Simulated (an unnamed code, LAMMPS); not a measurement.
## Aqueous Zn2+ and SO4 2-, 3.4 mol of salt per kg of water at 330 K (165 atoms): a single point

What does DFT give for aqueous Zn2+ and SO4 2-, 3.4 mol of salt per kg of water at 330 K (165 atoms) as built?

Method: Kohn-Sham DFT, LDA, PAW (set soft_2), plane waves, in the unnamed code.

## 1. Starting point

The cell holds 165 atoms: 61 O, 3 S, 98 H and 3 Zn. Cell: a = 11.346 Å, b = 11.346 Å, c = 11.346 Å, α = 90.0°, β = 90.0°, γ = 90.0°. 49 H2O, 3 Zn2+, 3 SO4 2- placed at random, at 1.55 g/cm³; overlaps pushed apart, then 10 ps at 420 K with divalent ions of Li, Roberts, Chakravorty and Merz (J. Chem. Theory Comput. 9, 2733 (2013)); MMFF94 bonds, angles, torsions, charges and radii (Halgren, J. Comput. Chem. 17, 490 (1996)) in harmonic and 12-6 forms; SPC/E water (Berendsen, Grigera and Straatsma, J. Phys. Chem. 91, 6269 (1987)). Snapshot after 20 ps at 330 K and fixed volume.

Limits known from the start: The network of contacts between molecules at the start is that of the classical potential that made the cell, and needn't be the one that DFT or experiment would give. The functional has no dispersion term, which matters for the binding between molecules or layers, where LDA binds through overlap of densities alone. The density was typed from a rule of thumb and may lie off the real one at this temperature. Sampling is at Γ alone, for a cell whose shortest periodic width is 11 Å.

## 2. How the cell was made

A classical potential supplies the starting structure, since it reaches far longer times than DFT.

This step: classical MD, divalent ions of Li, Roberts, Chakravorty and Merz (J. Chem. Theory Comput. 9, 2733 (2013)); MMFF94 bonds, angles, torsions, charges and radii (Halgren, J. Comput. Chem. 17, 490 (1996)) in harmonic and 12-6 forms; SPC/E water (Berendsen, Grigera and Straatsma, J. Phys. Chem. 91, 6269 (1987)) (LAMMPS 22 Jul 2025 - Update 4).

in.lmp reads:

```
# aqueous Zn2+ and SO4 2-, 3.4 mol of salt per kg of water
units real
atom_style full
boundary p p p
bond_style harmonic
angle_style harmonic
dihedral_style opls
improper_style harmonic
special_bonds lj 0 0 0.5 coul 0 0 0.75
read_data data.lmp
neigh_modify delay 0 every 1 check yes one 4000
comm_modify cutoff 12.0
timestep 0.5
thermo_style custom step time temp pe press density
thermo_modify norm yes
# push overlapping molecules apart
pair_style soft 2.6
pair_coeff * * 0.0
variable a equal ramp(1,60)
fix ad all adapt 1 pair soft a * * v_a
velocity all create 420 784451 mom yes dist gaussian
fix lim all nve/limit 0.03
fix lan all langevin 420 420 50 784452 zero yes
thermo 1000
run 3000 post no
unfix ad
pair_style lj/cut/coul/long 9.0
pair_modify mix arithmetic tail yes
pair_coeff 1 1 0.0763 3.0960   # O
pair_coeff 2 2 0.2681 3.4180   # S
pair_coeff 3 3 0.1553 3.1660   # O
pair_coeff 4 4 0.0000 1.0000   # H
pair_coeff 5 5 0.0035 2.2736   # Zn
kspace_style pppm 1.0e-4
# [... 18 lines left out ...]
compute msd all msd com yes
thermo 5000
fix md all nvt temp 330 330 100
run 20000 post no
print "== T330: mean square displacement over the hold $(c_msd[4]:%.2f) A^2"
unfix md
uncompute msd
write_dump all custom T330.dump id type xs ys zs modify sort id
```

Launch:

```sh
> lmp -in in.lmp -log none -nocite
```

The log of the run:

```text
LAMMPS (22 Jul 2025 - Update 4)
Reading data file ...
  orthogonal box = (0 0 0) to (11.34645 11.34645 11.34645)
  165 atoms
  orthogonal box = (0 0 0) to (11.34645 11.34645 11.34645)
  110 bonds
  67 angles
   Step          Time           Temp          PotEng         Press         Density
         0   0              420            0.81794916     1997.4988      1.5540007
      1000   500            387.16765      1.8852182      64221.191      1.5540007
      2000   1000           409.76886      1.8415837      84362.537      1.5540007
      3000   1500           408.79359      1.8002985      112010.45      1.5540007
PPPM initialization ...
  G vector (1/distance) = 0.31195653
  grid = 8 8 8
  estimated relative force accuracy = 5.9548884e-05
   Step          Time           Temp          PotEng         Press         Density
      3000   1500           408.79359     -4.4160384      80011.627      1.5540007
[... 13 lines left out ...]
      2000   1000           418.62192     -16.401171     -8388.2973      1.5540007
   Step          Time           Temp          PotEng         Press         Density
      2000   1000           596.99126     -16.960389     -18597.56       1.5540007
[... 5 lines left out ...]
   Step          Time           Temp          PotEng         Press         Density
[... 4 lines left out ...]
   Step          Time           Temp          PotEng         Press         Density
[... 2 lines left out ...]
     25000   24000          354.50556     -17.327274      526.09682      1.5540007
     30000   29000          348.88946     -17.318022      1155.7749      1.5540007
     35000   34000          382.88767     -17.40341       3501.9251      1.5540007
     37000   36000          315.3332      -17.347978      258.81701      1.5540007
== T330: mean square displacement over the hold 3.31 A^2
```

The input also reads data.lmp (atoms, bonds and types; not printed here).

## 3. Plane-wave single point

The electrons are solved once, with the atoms held.

input.yaml reads:

```yaml
crystal:
  lattice:
    - [11.34645, 0.0, 0.0]
    - [0.0, 11.34645, 0.0]
    - [0.0, 0.0, 11.34645]
  atoms:
    - { symbol: O, position: [0.38125, 0.62626, 0.77161] }
    - { symbol: S, position: [0.462, 0.61801, 0.67756] }
    - { symbol: O, position: [0.57897, 0.58138, 0.71643] }
    - { symbol: O, position: [0.47904, 0.7364, 0.62861] }
    - { symbol: O, position: [0.41952, 0.53824, 0.58837] }
    - { symbol: O, position: [0.91025, 0.39457, 0.14451] }
    - { symbol: S, position: [0.87589, 0.28088, 0.18837] }
    - { symbol: O, position: [0.88983, 0.19018, 0.09911] }
    - { symbol: O, position: [0.75411, 0.27849, 0.22041] }
    - { symbol: O, position: [0.94339, 0.25326, 0.29096] }
    - { symbol: O, position: [0.27703, 0.83801, 0.30852] }
    - { symbol: S, position: [0.31415, 0.73125, 0.25172] }
    - { symbol: O, position: [0.29585, 0.74402, 0.12818] }
    - { symbol: O, position: [0.24396, 0.63965, 0.30803] }
    - { symbol: O, position: [0.43875, 0.70887, 0.27031] }
    - { symbol: O, position: [0.70012, 0.33093, 0.44847] }
    - { symbol: H, position: [0.63935, 0.39106, 0.42706] }
    - { symbol: H, position: [0.73224, 0.29421, 0.37507] }
    - { symbol: O, position: [0.43402, 0.43378, 0.18219] }
    - { symbol: H, position: [0.42493, 0.40432, 0.09963] }
    - { symbol: H, position: [0.41803, 0.52042, 0.1844] }
    - { symbol: O, position: [0.94171, 0.29616, 0.66315] }
    - { symbol: H, position: [0.896, 0.25658, 0.72728] }
    - { symbol: H, position: [0.0006, 0.23966, 0.62989] }
    - { symbol: O, position: [0.68253, 0.69, 0.89936] }
    - { symbol: H, position: [0.72094, 0.73124, 0.96712] }
    - { symbol: H, position: [0.59504, 0.69148, 0.90984] }
    - { symbol: O, position: [0.33956, 0.48282, 0.93837] }
    - { symbol: H, position: [0.26883, 0.4389, 0.90949] }
    - { symbol: H, position: [0.36883, 0.53642, 0.87482] }
    - { symbol: O, position: [0.73214, 0.0333, 0.88311] }
    - { symbol: H, position: [0.81791, 0.05314, 0.87884] }
    [... 127 atom lines left out ...]
    - { symbol: O, position: [0.46918, 0.18987, 0.51915] }
    - { symbol: H, position: [0.51239, 0.24359, 0.46424] }
    - { symbol: H, position: [0.52514, 0.13021, 0.55196] }
    - { symbol: Zn, position: [0.13122, 0.55658, 0.36494] }
    - { symbol: Zn, position: [0.54174, 0.04877, 0.19061] }
    - { symbol: Zn, position: [0.72429, 0.59855, 0.75674] }
kpoints:
  mp_grid: { grid: [1, 1, 1] }
hamiltonian:
  xc: lda
scf:
  occupations: { method: gaussian, width: 0.05 }
output:
  forces: true
  stress: true
  populations: true
  dos:
    method: { smearing: { sigma: 0.1 } }
    de: 0.1
    projected: { site_lists: { H: [H], O: [O], S: [S], Zn: [Zn] } }
  eigenvalues: true
  write_density: true
  write_potential: true
  volumetric_format: npy
```

Launch:

```sh
> dft run input.yaml --threads 8 --pin off --max-ram 15872MiB --backend cpu --events-out ev --progress --plain --runs-dir out
```

The log of the run:

```text
Engine: dft, aarch64-unknown-linux-gnu
Pseudopotentials: kind: paw
Pseudopotential: O, paw, valence charge 6, recommended cutoff 420 eV (normal), O.paw
Pseudopotential: S, paw, valence charge 6, recommended cutoff 420 eV (normal), S.paw
Pseudopotential: H, paw, valence charge 1, recommended cutoff 420 eV (normal), H.paw
Pseudopotential: Zn, paw, valence charge 12, recommended cutoff 420 eV (normal), Zn.paw
[... 3 lines on functional and potentials left out ...]
Crystal: 165 atoms, lattice volume = 1460.764 Å³
Basis set: ecut = 420 eV, 28425 PW (Γ)
Bands: 424, of which v1, the nominal top of the filled ones, is band 259 counted from 1 (258 counted from 0)
Symmetry: 1 space group operations
Space group: P1 (ITA 1), of the structure as read, at distance tolerance 1.1e-4 Å
k-points: 1
[... 12 lines on functional and potentials left out ...]
Initial density: superposition of atomic densities (neutral atoms: chi_scale 0, normalization atom), corrected by the library's trained network
Initial wavefunctions: pseudopotential atomic-orbital guess
Functional: x = slater, c = lda
SCF iter   1: F=—  HF=-47760.815028 eV  |F-HF|=—  |Δ(HF+E_count)|=         —  Δρ=9.24e-3  dr2=9.57e-1  ethr=1.77e-3  ⟨swp⟩=7.0  Hψ=1988  notcnv=0  defer=73
preconditioner: auto → Resta (q_TF=auto, 2.295 Å⁻¹)  ε∞=2.6  [insulator: Δε(μ)=3.679 eV  Ē_g=17.571 eV  σ=0.050 eV  W_gap=1.00  n_scr=304 (ndim 8)  ℏωp=22.1 eV  f_vac=0.220  D(μ)=0.00/eV (n_scr^D=0)  ε∞_Penn≈2.6]
SCF iter   2: F=—  HF=-47760.500156 eV  |F-HF|=—  |Δ(HF+E_count)|=   3.15e-1  Δρ=4.13e-3  dr2=1.57e-1  ethr=1.85e-4  ⟨swp⟩=2.0  Hψ=690  notcnv=0  defer=158
SCF iter   3: F=—  HF=-47760.449252 eV  |F-HF|=—  |Δ(HF+E_count)|=   5.09e-2  Δρ=1.51e-3  dr2=3.29e-2  ethr=3.04e-5  ⟨swp⟩=2.0  Hψ=464  notcnv=0  defer=158
SCF iter   4: F=—  HF=-47760.439494 eV  |F-HF|=—  |Δ(HF+E_count)|=   9.76e-3  Δρ=4.14e-4  dr2=2.18e-3  ethr=6.35e-6  ⟨swp⟩=2.0  Hψ=516  notcnv=0  defer=158
SCF iter   5: F=—  HF=-47760.439087 eV  |F-HF|=—  |Δ(HF+E_count)|=   4.07e-4  Δρ=2.12e-4  dr2=5.94e-4  ethr=4.21e-7  ⟨swp⟩=3.0  Hψ=542  notcnv=0  defer=158
SCF iter   6: F=—  HF=-47760.439091 eV  |F-HF|=—  |Δ(HF+E_count)|=   4.28e-6  Δρ=9.50e-5  dr2=1.17e-4  ethr=1.15e-7  ⟨swp⟩=2.0  Hψ=627  notcnv=0  defer=158
SCF iter   7: F=—  HF=-47760.439098 eV  |F-HF|=—  |Δ(HF+E_count)|=   6.26e-6  Δρ=2.64e-5  dr2=1.08e-5  ethr=2.25e-8  ⟨swp⟩=2.0  Hψ=525  notcnv=0  defer=158
SCF iter   8: F=—  HF=-47760.436936 eV  |F-HF|=—  |Δ(HF+E_count)|=   2.16e-3  Δρ=1.20e-5  dr2=1.92e-6  ethr=2.08e-9  ⟨swp⟩=2.0  Hψ=525  notcnv=0  defer=158
SCF iter   9: F=—  HF=-47760.436937 eV  |F-HF|=—  |Δ(HF+E_count)|=   1.02e-6  Δρ=4.54e-6  dr2=2.57e-7  ethr=3.71e-10  ⟨swp⟩=3.0  Hψ=520  notcnv=0  defer=158
SCF iter  10: F=-47760.436937 eV  HF=-47760.436937 eV  |F-HF|=1.83e-8  |Δ(HF+E_count)|=   2.39e-8  Δρ=1.80e-6  dr2=4.80e-8  ethr=1.93e-11  ⟨swp⟩=20.0  Hψ=3663  notcnv=0
SCF 1 converged in 10 iterations: F = -47760.436937 eV  dr2 = 4.80e-8
  greatest PAW one-centre occupation: 0.995 electrons in one spin orbital (limit 2), on the Zn atom at site 162 (counted from 0), in its partial waves of l = 2
SCF converged after 10 iterations
Free energy (F): -47760.436937 eV
Harris-Foulkes:  -47760.436937 eV  (|F-HF|=1.83e-8)
Internal energy: -47760.436937 eV  (E = F + TS)
E sigma→0 (E₀):  -47760.436937 eV
Fermi energy:    1.449126 eV
--- Per-component energies (eV) ---
  E_band       = -4252.860985
  E_kinetic    = 12743.627571
  E_local      = -48665.663245  (includes V_loc(G=0)·N_el)
  E_nonlocal   = 5190.644191
  E_hartree    = 18626.576782
  E_xc         = -5922.048813
  E_vxc        = -7163.060378  (∫ρ·V_xc dr)
  E_paw        = -16071.984123  (= ΣΔE_a)
  E_vpaw       = -3611.611612  (= ΣTr[D̂ρ^β])
  E_aug_tail   = 0.047128  (compensation charges beyond the density's cutoff)
  E_ewald      = -13672.679654
  E_core_change = 11.043227  (= ΣΔE_core)
  E_smearing   = -0.000000  (= −TS)
  E_closure    = -0.000000  (closes the sum)
  Σ components = -47760.436937   (vs F -47760.436937, Δ=0.00e0)
--- Forces (eV/Å), atoms counted from 1 ---
  atom   1  O     -2.40528570     0.37558768     2.78551749
  atom   2  S      4.51792005    -0.40868106    -1.69509375
  atom   3  O     -4.73587046    -0.94877166    -0.48521230
  atom   4  O     -0.25850197     0.85472373    -1.00155845
  atom   5  O     -0.41612138    -0.62676686    -1.26506148
  atom   6  O      0.50818640     2.18532266    -0.85525228
  atom   7  S     -1.63663539    -1.22025609    -1.22334752
  atom   8  O      0.95888623    -0.75112891    -0.94984540
  atom   9  O     -2.21521108     0.66202050     0.71126300
  atom  10  O      2.69360648    -0.36621603     1.92810007
  atom  11  O     -0.02100553     2.85195382     1.39783457
  atom  12  S     -1.52604667    -2.14158804     2.32940596
  atom  13  O     -0.86213418    -0.06803140    -3.11050665
  atom  14  O      4.11359914     1.81539758    -2.35029190
[...]
atom 164  Zn     0.11658153    -0.46965085    -0.15103437
  atom 165  Zn     4.00183681     0.54473305     1.02700213
  max |Σ_I F_I| component: 6.42e-5 eV/Å
--- Stress (GPa, compression-positive) ---
        1.539227       0.340400       0.262555
        0.340400       1.209362      -0.109966
        0.262555      -0.109966       2.149768
  P = ⅓ Tr σ = 1.6328 GPa (16.328 kbar)
--- Band table (eV) ---
  k-point 0: bands = ["-25.8168", "-25.2864", "-25.2741", "-21.7932", [... 408 levels ...], "12.5561", "12.5734", "12.5974", "12.6197", "12.6704", "12.7167", "12.7745", "12.7887", "12.8236", "12.8569", "12.8843", "12.9215"]
--- Löwdin populations: 165 sites ---
  site symbol       q [e]
     0      O      6.7055
     1      S      3.4346
     2      O      6.8475
[...]
164     Zn     10.4442
  spilling = 0.011723 (of n_electrons = 518.000000)
```

Elapsed: 14 s, on 8 threads of Arm Neoverse V2, shared host; peak memory 1.9 GiB.

The run gave:

* free energy: -47760.4369 eV
* free energy per atom: -289.4572 eV/atom
* SCF cycles: 10
* pressure: 1.633 GPa
* r.m.s. force component: 0.8062 eV/Å
* longest force: 5.074 eV/Å
* Fermi energy: 1.449 eV
* gap (highest filled to lowest empty level): 3.53 eV
* spilling of the projection: 0.01172

Neighbours are counted within 1.21 Å (H-O), 1.88 Å (O-S), 2.43 Å (O-Zn).

Length of the force by element and coordination:

```
element  coordination  atoms  mean length of the force (eV/Å)  spread  least  most
      H           all     98                            0.750   0.274  0.193  1.33
      O           all     61                             1.37    1.06  0.266  5.07
      O             1     10                             2.46   0.816   1.34  3.70
      O             2     35                            0.914    1.04  0.266  5.07
      O             3     16                             1.69   0.434   1.02  2.74
      S           all      3                             3.58    1.01   2.38  4.84
     Zn           all      3                             2.93    1.71  0.507  4.17
```

Löwdin charges by element and coordination (they lack the spilled electrons, 0.037 e an atom on average):

```
element  coordination  atoms  mean charge (e)  spread   least    most
      H           all     98            0.384   0.013   0.354   0.409
      O           all     61           -0.719  0.0367  -0.854  -0.670
      O             1     10           -0.729  0.0207  -0.773  -0.699
      O             2     35           -0.704  0.0394  -0.854  -0.670
      O             3     16           -0.745   0.015  -0.772  -0.725
      S           all      3             2.56  0.0069    2.56    2.57
     Zn           all      3             1.55  0.0125    1.53    1.56
```

Density of states as counts of states in windows of 1 eV (from the Fermi level), total and the larger projections:

```
from (eV)  to (eV)  total   O p   H s  Zn d  O s
      -10       -9   47.0  32.5  12.4   0.4  0.7
       -9       -8   50.4  35.3  11.1   0.7  1.6
       -8       -7   19.5  13.1   1.4   3.2  1.0
       -7       -6   40.8  31.9   2.4   3.1  2.4
       -6       -5   50.3  35.9   2.0   8.9  2.6
       -5       -4   39.5  32.3   1.0   3.7  1.8
       -4       -3   77.4  72.0   0.6   3.5  0.6
       -3       -2   39.3  34.1   0.3   3.9  0.6
       -2       -1    5.3   2.7   0.1   2.2  0.3
       -1        1    0.0   0.0   0.0   0.0  0.0
        1        2    2.0   0.1   1.2   0.0  0.5
        2        3    0.5   0.1   0.3   0.0  0.1
        3        4   11.9   1.2   6.6   0.0  2.0
        4        5   21.5   2.3  10.6   0.0  2.9
```

Between -26 and -10 eV lie 142 more states.

The levels nearest the highest filled one (over half full), pooled over k-points and spins:

```
level less the highest filled one (eV)  occupation
                                -0.612           2
                                -0.568           2
                                -0.367           2
                                -0.198           2
                                -0.178           2
                                     0           2
                                  3.53           0
                                  4.80           0
                                  4.97           0
                                  5.10           0
                                  5.20           0
                                  5.29           0
```

Valence density in the ab plane at fractional z = 0.182, with atoms of S and O and H and Zn within 0.2 Å of it. It is the smooth field of the valence electrons, not physical close to the nuclei.

Ten steps, logarithmic in the rise over the least value, from '_' (0 e/Å³) to '@' (26 e/Å³), each cell a mean:
```
++--..______....______________..::::::..__________________::==++
::..________......____________::--==--..__________________..::--
____________________________..--++**++::..______________________
__________________..________..--++++==::________________________
______________....::::..____..::----::..____________......______
______________..--====--..........__________________......______
______________..--====--::......__________________......________
______________..::::::::......__________________________________
..::::..____________________________________......______________
::====--..________________________________..--====::__________..
--++**==::______________..::..__________::--++****--..________..
--====--..______________::==--::______..::==++++++--..________..
--::::..______________..--++++==::______..::::::::::..........::
..____________________..==**##++::__________________..::====--::
______________________..--==++--..__________________..--++++==::
__________________________......____________..::::::::--====--..
____________________________..........______::==++====------::..
____________________________..::------::....::==++====--::--::..
____________________________..--++++==::..__..::--::::------::..
______________________________::====--..______........::::::..__
______________________________..::::::..____......______....____
____________________________..::==**++::..........__________....
::..______________________....--##@@%%==........__________..::--
++--..______________________..::++##**--....______________..==++
```
Columns run along a (11.3 Å), rows up along b (11.3 Å). Atoms in or near the plane, at fractional coordinates: S at (0.88, 0.28), O at (0.43, 0.43), H at (0.42, 0.52), H at (0.01, 0.48), O at (0.73, 0.55), H at (0.65, 0.51), Zn at (0.54, 0.05).

Electrostatic potential energy in the ab plane at fractional z = 0.182, with atoms of S and O and H and Zn within 0.2 Å of it. With pseudopotentials it is smooth inside the atoms' cores, unlike the true potential.

Values in eV, 13 rows by 16 columns, each cell a mean:
```
 -8   5   4   5   5   6   6   3  -8  -1   6   7   7   6   4 -12
  6   6   5   2   2   4   5  -1 -33 -11   7   7   7   7   6   5
  6   6   5   3  -5  -5   2  -3 -11   3   6   6   6   6   7   6
  5   5   5   2 -18 -20  -1   3   5   6   6   5   2   3   6   6
 -3  -2   5   5   1   0   3   5   5   5   5   5   3   4   5   5
-20 -23   5   6   5   3  -6  -1   4   3  -6 -28 -17   4   5   4
-23  -4   6   7   6   4 -22 -18   4   1 -19 -16 -13   1   4  -3
  1   5   6   7   6   5 -22 -27   4   5   4   5   2   0 -23  -8
  4   5   6   6   6   6   3   0   4   5   5   1  -7 -20 -33  -7
  3   5   6   6   6   6   4  -6 -12  -2   2  -8 -24 -32 -35 -10
  4   4   6   7   7   6   6   2 -17  -3   4   4   1  -3  -5   2
  4   5   6   7   7   7   6  -1 -19 -13   2   2   2   4   4   2
 -9   5   5   6   7   7   6  -7 -33 -26   2   6   6   6   4 -13
```
Columns run along a (11.3 Å; values clipped at the 3rd and 97th percentile), rows up along b (11.3 Å). Atoms in or near the plane, at fractional coordinates: S at (0.88, 0.28), O at (0.43, 0.43), H at (0.42, 0.52), H at (0.01, 0.48), O at (0.73, 0.55), H at (0.65, 0.51), Zn at (0.54, 0.05).

Mean Löwdin charges: H +0.38, O -0.72, S +2.56, Zn +1.55 e (they miss 1.2 % of the electrons, so they add up to more than the cell's charge). The largest share in the top eV of filled states is O p (76 % of the projected weight), and in the lowest eV of empty states H s (65 % of the projected weight).

[end of part 1 of 2]

[Logs are printed without paths, hosts, clocks, repeated set-up lines and the standing remarks that a program may print on its own settings, such as how far it seeks lower states.]

[Hosts, paths, dates, database ids (printed as entryN), source tags and the programs' standing remarks are cut or masked in the printed files.]

[The MMFF94 radii named for the starting cell were scaled by 0.96; in molecules described by MMFF94, hydrogen bound to N, O or S took a small fixed 12-6 site in their place.]
